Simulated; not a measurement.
Entries from a set of simulations; values are calculated unless marked as measured.

```
! title: AgBr (Bromargyrite): spin-orbit coupling beyond the local functionals
! method: DFT, HSE06 with spin-orbit coupling, plane waves, PAW; PAW set soft_1 (and 1 further level or step)
! program: unnamed code
! settings of one run: cutoff 420 eV, 4×4×4 k-mesh, smearing width 0.02 eV, PAW set soft 1
! cost: 2 runs, 37 s in all on 1 × NVIDIA H100 80GB HBM3 (shared by 6 runs) with 3 threads of AMD EPYC 7R13 (Zen 3), shared host (the runs of this entry)
! notes: The cell and positions come from the Crystallography Open Database and are kept as given unless a step says otherwise.
! HSE06: 2.03 eV
! HSE06+SOC: 1.92 eV
CELL_PARAMETERS angstrom
0.00000 2.88725 2.88725
2.88725 0.00000 2.88725
2.88725 2.88725 0.00000
ATOMIC_POSITIONS crystal
Ag 0.00000 0.00000 0.00000
Br 0.50000 0.50000 0.50000
```

[Paths, hosts, dates, memory and timing lines, banners, echoed tables and standing remarks are left out of the program output.]

[Logs are printed without paths, hosts, clocks, repeated set-up lines and the standing remarks that a program may print on its own settings, such as how far it seeks lower states.]

[Runs of the session that timed out or met a known fault of the program may be left out.]

[Cells called generated may have been cut or substituted from an entry of the Crystallography Open Database or the Materials Project.]

[Hosts, paths, dates, database ids (printed as entryN), source tags and the programs' standing remarks are cut or masked in the printed files.]
